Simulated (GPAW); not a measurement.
An input for GPAW 26.7.0 (SnO (Romarchite)):

```python
import json
import numpy as np
from gpaw.mpi import world
from gpaw.response.g0w0 import G0W0

gw = G0W0('full.gpw',
    filename='gw',
    kpts=[0, 15],
    bands=(18, 22),
    ecut=125,
    nbands=221,
    integrate_gamma='WS',
    ppa=True,
    E0=50.0)
gw.calculate()
res = {mode: {k: v for k, v in r.items() if k != 'sigma_eskwn'}
       for mode, r in gw.all_results.items()}

if world.rank == 0:
    with open('result.json', 'w') as f:
        json.dump(res, f, default=lambda x: x.tolist())
```

```sh
mpirun -n 8 gpaw python run.py
```

The stored states that it reads are on a 4×4×4 mesh. The structure is tetragonal, space group P4/nmm (No. 129). The conventional cell has a = 3.799 Å, b = 3.799 Å, c = 4.841 Å, α = 90.00°, β = 90.00°, γ = 90.00°. Nearest to Sn lie 4 O at 2.22 Å. O has 4 Sn at 2.22 Å nearest. Farther neighbours and most contacts between anions are not listed.

Question: How long will it take on 8 MPI ranks of Intel Xeon Platinum 8259CL at 2.50GHz (Skylake/Cascade Lake), shared host, and how much memory?

It took 2.6 min; on shared hardware allow 79 s to 5.3 min. Peak host memory was 2.9 GiB.

The screening grows as filled bands × empty bands × pairs of k points, times the square of the screening basis for the matrix.

[Paths, hosts, dates, memory and timing lines, banners, echoed tables and standing remarks are left out of the program output.]

[Logs are printed without paths, hosts, clocks, repeated set-up lines and the standing remarks that a program may print on its own settings, such as how far it seeks lower states.]

[Runs of the session that timed out or met a known fault of the program may be left out.]

[Hosts, paths, dates, database ids (printed as entryN), source tags and the programs' standing remarks are cut or masked in the printed files.]
